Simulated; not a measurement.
# Cd_Si (−1) in a 72-atom cell of SiO2 (P3_121), part 2 of 2

One charge state (−1) of a substitutional impurity in SiO2 (P3_121), run in a cell of 72 host atoms with 1 Si taken out and 1 Cd put in.

Plane-wave PAW DFT, r2SCAN; relaxation and single points of a defect supercell at fixed charge in a uniform background.

So far: Starting point; Relaxing the atoms, r2SCAN.

### 3. Levels and charges at this geometry

Level of this step: plane-wave PAW DFT, r2SCAN; single point of a charged defect supercell on the structure relaxed with r2SCAN; PAW set soft_1.

Defect states can disperse in a cell of this size, so the energy is taken again at a 2×2×2 shifted mesh, on the relaxed structure. This run also reports how far each state near the gap is spread, and the spin density at the nuclei.

The sampling is now a 2×2×2 shifted mesh.

qm1_M1.point/input.yaml reads:

```yaml
crystal:
  checkpoint: "../qm1_M1.relax.run"
  host: checkpoint
total_charge: -1
basis:
  ecutwfc: 500
  xc_grid: 2
hamiltonian:
  xc: r2scan
  pseudopotentials: { kind: paw, paw: { folder: soft_1 } }
kpoints:
  mp_grid: { grid: [2, 2, 2], shift: [0.5, 0.5, 0.5] }
magnetization:
  spin_polarized: true
  initial_magnetization: 1
  spin_locking: { lock_magnetization: hard }
scf:
  occupations: { method: fermi_dirac, width: 0.01 }
  max_iter: 80
output:
  forces: true
  eigenvalues: true
  charged_corrections:
    epsilon: [2.49, 2.49, 2.52]
    static_epsilon: [4.64, 4.64, 4.86]
    defect_position: [0.265514, 0.265514, 0.5]
  eigenstates: { localisation: true }
  populations: true
  efg: {}
checkpoint:
  read: "../qm1_M1.relax.run"
  write: "../qm1_M1.point.run"
  compress: false
  write_wavefunctions: false
  write_every: 100000
```

Run with:

```
dft run input.yaml --threads 4 --pin off --max-ram 15073MiB --backend cpu --events-out ev --progress --plain --runs-dir out
```

Numbers of over 12 decimals in the logs are rounded to 6 here.

What it wrote:

```text
[...]
crystal.checkpoint: the structure is that of <dir>, a `relax` run, at its step 11: its result, under r2scan at a charge of -1 e; 72 atoms read, 0 with a starting moment; crystal.structure_sha256 for this input is
Cd: output.efg is read without spin–orbit coupling, which moves field gradients at and beside such atoms by some per cent and up to a factor of two; PAW files take it under magnetization.noncollinear and magnetization.spin_orbit
[...]
Crystal: 72 atoms, lattice volume = 908.797 Å³
Basis set: ecut = 500 eV, 23025 PW (Γ), exchange–correlation on 144×144×160 points (8 copies of the dense FFT grid, shifted against one another)
Bands: 273, of which v1, the nominal top of the filled ones, is band 201 counted from 1 (200 counted from 0)
Symmetry: 1 space group operations
[...]
k-points: 4 of 8 (time reversal used)
[...]
Stability of the state it starts from, as read at its close in the collinear treatment: not read, because the mixer in use, unlike msr1, does not test its closes by its own steps (another_mixer); its run was given moments
Starting moments: Σ|m| = 1 μB on 72 of 72 sites; this step starts from the density that it was given
[...]
SCF iter   7: F=-50337.178559 eV  HF=-50337.178559 eV  |F-HF|=3.06e-9  |Δ(HF+E_count)|=   2.15e-8  Δρ=1.19e-6 (↑1.14e-6 ↓1.19e-6)  dr2=4.59e-8  dr2_τ=4.29e-10  dr2_m=3.04e-10  M=1.000 μB ∫|m|=1.148 μB  ethr=2.42e-11  ⟨swp⟩=3.0  Hψ=5032  notcnv=0
SCF 1 converged in 7 iterations: F = -50337.178559 eV  dr2 = 4.59e-8
[...]
this state was not tested for a lower state beside it, because the mixer in use, unlike msr1, does not test its closes by its own steps (another_mixer; see scf.mixing.algorithm and scf.lower_state_search)
SCF converged after 7 iterations
Magnetization: 1.0000 μB (201.0000 up, 200.0000 down)
Absolute magnetization: 1.1468 μB (∫|ρ↑−ρ↓|, with the PAW one-centre terms)
[...]
Per-site moments (μB) at R_I (Å): [(-4.665623110326905e-6, 0.664628), (-0.000315705, 0.654127), (-2.715807011546081e-5, 0.663065), [... 69 left out ...]
Free energy (F): -50337.178559 eV
[...]
Internal energy: -50337.178559 eV  (E = F + TS)
E sigma→0 (E₀):  -50337.178559 eV
Fermi energy:    3.390179 (↑ 6.017123, ↓ 3.390179) eV
[...]
--- Forces (eV/Å), atoms counted from 1 ---
  atom   1  Si    -0.00135659     0.00110373    -0.00006221
  atom   2  Si    -0.01499788    -0.00010642    -0.00281926
  [... 1 atom left out ...]
  atom   4  O      0.01860331    -0.00273004     0.01045134
  [... 4 atoms left out ...]
  atom   9  O     -0.00820694    -0.00056611     0.00571328
  atom  10  Cd    -0.00440366    -0.00487993    -0.00187333
  [... 1 atom left out ...]
  atom  12  Si     0.00641947    -0.00851248     0.00286775
  [... 1 atom left out ...]
  atom  14  O     -0.00036232    -0.00338101    -0.00263286
  [... 1 atom left out ...]
  atom  16  O     -0.00810006     0.01046365    -0.00968832
  [... 15 atoms left out ...]
  atom  32  O     -0.00253219     0.00247348     0.00215556
  [... 5 atoms left out ...]
  atom  38  Si     0.00019612    -0.00163040     0.00013623
  [... 6 atoms left out ...]
  atom  45  O      0.00503110    -0.00000563    -0.00267997
  [... 27 atoms left out ...]
  max |Σ_I F_I| component: 1.33e-3 eV/Å
--- PAW observables at the nuclei: V_zz in 10²¹ V/m², potentials from the cell's mean, atoms counted from 1 ---
  [... 2 lines on atoms farther from the defect left out ...]
  atom   2  Si V_zz =    -3.186885   η = 0.1704   by run symmetry: allowed
            electrostatic potential = -1355.046461 V   contact ρ = 12846.085298 e/Å³   contact ρ_s (e/Å³): all electrons -0.071511, valence -0.069335
  [... 2 lines on atoms farther from the defect left out ...]
  atom   4  O  V_zz =    -7.182205   η = 0.8614   by run symmetry: allowed
[...]
atom   9  O  V_zz =    -7.392613   η = 0.9417   by run symmetry: allowed
[...]
atom  10  Cd V_zz =    -6.014320   η = 0.2441   by run symmetry: allowed
[...]
atom  12  Si V_zz =    -3.185511   η = 0.1695   by run symmetry: allowed
[...]
atom  14  O  V_zz =    -7.398950   η = 0.9419   by run symmetry: allowed
[...]
atom  16  O  V_zz =    -7.182097   η = 0.8600   by run symmetry: allowed
[...]
atom  32  O  V_zz =    +9.052431   η = 0.1419   by run symmetry: allowed
[...]
atom  38  Si V_zz =    -2.587475   η = 0.6032   by run symmetry: allowed
[...]
atom  45  O  V_zz =    +9.050880   η = 0.1419   by run symmetry: allowed
[...]
F Makov-Payne    = n/a  (the rows are of the electrons' constant alone; dft place-levels tells what screens the charge)
[...]
--- Band table (eV; the first three rows and the last of 8) ---
[...]
[... further k-points left out ...]
--- Löwdin populations: 72 sites ---
  site symbol       q [e]    m [muB]
     0     Si      2.2041    -0.0001
     1     Si      2.2592    -0.0054
  [... 1 atom left out ...]
     3      O      6.8750     0.2057
  [... 4 atoms left out ...]
     8      O      6.8668     0.2200
     9     Cd     18.3331     0.0899
  [... 1 atom left out ...]
    11     Si      2.2592    -0.0054
  [... 1 atom left out ...]
    13      O      6.8668     0.2203
  [... 1 atom left out ...]
    15      O      6.8751     0.2055
  [... 15 atoms left out ...]
    31      O      6.7952    -0.0004
  [... 5 atoms left out ...]
    37     Si      2.2493    -0.0063
  [... 6 atoms left out ...]
    44      O      6.7952    -0.0004
  [... 27 atoms left out ...]
  spilling = 0.013136 (of n_electrons = 401.000000)
```

Run time: 4.6 min. Hardware: 4 threads of Arm Neoverse V1, shared host; peak memory 6.4 GiB.

Under r2SCAN at a 2×2×2 shifted mesh the largest force component on this structure is 0.02 eV/Å.

From eigenstates.tsv, first k-point; energies on the run's zero. The participation number counts the atoms that a state is spread over, of 72; bands count from 0.

```
spin  band  energy (eV)  occupation  participation  largest share on  share
down   194        2.556        1.00            7.3               O14   0.25
down   195        2.576        1.00            5.1                O9   0.32
down   196        2.820        1.00            7.5                O9   0.22
down   197        2.913        1.00            5.0                O4   0.30
down   198        2.951        1.00            6.1               O16   0.26
down   199        3.167        1.00            4.3               O16   0.33
down   200        3.611        0.00            6.8               O14   0.18
down   201        9.463        0.00           41.1              Cd10   0.09
down   202       10.055        0.00           31.6              Cd10   0.12
down   203       10.375        0.00           56.4               O52   0.03
down   204       10.445        0.00           54.3               O18   0.04
  up   195        2.371        1.00            5.8                O4   0.28
  up   196        2.450        1.00            8.2                O9   0.23
  up   197        2.715        1.00            8.0                O9   0.19
  up   198        2.722        1.00            8.0               O14   0.20
  up   199        2.875        1.00            7.5               O16   0.17
  up   200        2.998        1.00            4.0               O16   0.35
  up   201        9.403        0.00           30.3              Cd10   0.13
  up   202        9.990        0.00           32.6              Cd10   0.12
  up   203       10.367        0.00           56.5               O52   0.03
  up   204       10.432        0.00           53.3               O18   0.04
  up   205       10.819        0.00           49.2              Cd10   0.05
```

Under r2SCAN at the first k-point of a 2×2×2 shifted mesh, the highest filled state is spin down, spread over 4 of 72 atoms, and the lowest empty one, 0.44 eV above it, is spin down, spread over 7 of 72 atoms.

Valence electrons by atom (Löwdin), nearest atoms first, with the excess over far atoms of the same element, which can also hold differences between inequivalent host sites (the log counts sites from 0):

```
atom  distance from the centre (Å)  electrons  excess
Cd10                          0.35     18.333       -
  O4                          1.91      6.875   0.080
 O16                          1.92      6.875   0.080
  O9                          2.18      6.867   0.072
 O14                          2.18      6.867   0.071
Si12                          3.03      2.259   0.053
 Si2                          3.03      2.259   0.052
 O32                          3.23      6.795   0.000
```

The largest moments in the atoms' spheres: O14 0.16, O9 0.16, O4 0.15, O16 0.15, Cd10 0.12, O40 0.01 μB.

Isotropic hyperfine couplings from the contact spin densities (Fermi contact term with core polarisation, no dipolar part), the largest:

```
atom  isotope  distance from the centre (Å)  contact spin density (e/Å³)  A (MHz)
Cd10    111Cd                          0.35                        -3.02    425.4
 O14      17O                          2.18                        0.197    -17.7
  O9      17O                          2.18                        0.196    -17.6
  O4      17O                          1.91                        0.183    -16.4
 O16      17O                          1.92                        0.182    -16.3
Si30     29Si                          3.32                       -0.100     13.2
Si38     29Si                          3.32                       -0.100     13.2
Si12     29Si                          3.03                      -0.0715      9.4
 Si2     29Si                          3.03                      -0.0715      9.4
 O44      17O                          4.25                       0.0670     -6.0
```

### 4. Results

| Item | Value |
| --- | --- |
| charge | −1 |
| total moment | 1.00 μB, locked in the input |
| energy gained in the first finished relaxation of this state as set up | 15.13 eV, from the randomly displaced start |
| largest displacement from the ideal sites | 0.72 Å |
| neighbours of Cd10 | O 2.02, O 2.02, O 2.10, O 2.10, Si 3.21, Si 3.21, Si 3.23, Si 3.23 Å |
| move of Cd10 off its site | 0.35 Å |
| highest filled state at the first k-point | spin down, spread over 4 of 72 atoms |
| lowest empty state at the first k-point | 0.44 eV above it, spin down, spread over 7 of 72 atoms |
| largest moment in an atom's sphere | 0.16 μB on O14; 3 others come within a tenth of that |
| largest contact hyperfine coupling | 425 MHz (111Cd, Cd10) |

What this shows: At charge −1 the cell relaxes by 15.13 eV from its start (a figure that depends in part on that start) in its first finished relaxation; after the last one (r2SCAN) atoms stand up to 0.72 Å from the ideal sites; at the first k-point the highest filled state is spread over 4 of 72 atoms and the lowest empty one lies 0.44 eV above it. The energy fell by 15.133 eV from the randomly displaced start; against the sites as typed, O9 ends farthest off, by 0.72 Å, once the mean shift is taken out. What this leaves open: r2SCAN makes the gap too small and tends to spread out bound carriers; spin–orbit coupling, which can matter with heavy atoms, is left out.

[Logs are printed without paths, hosts, clocks, repeated set-up lines and the standing remarks that a program may print on its own settings, such as how far it seeks lower states.]

[Hosts, paths, dates, database ids (printed as entryN), source tags and the programs' standing remarks are cut or masked in the printed files.]

[A defect's name tells the site on which it was built; relaxed atoms can leave that site.]

[For some hosts the program warned that the k-mesh of the response run may be too coarse for force constants and the static dielectric constant; such warnings are not shown here.]
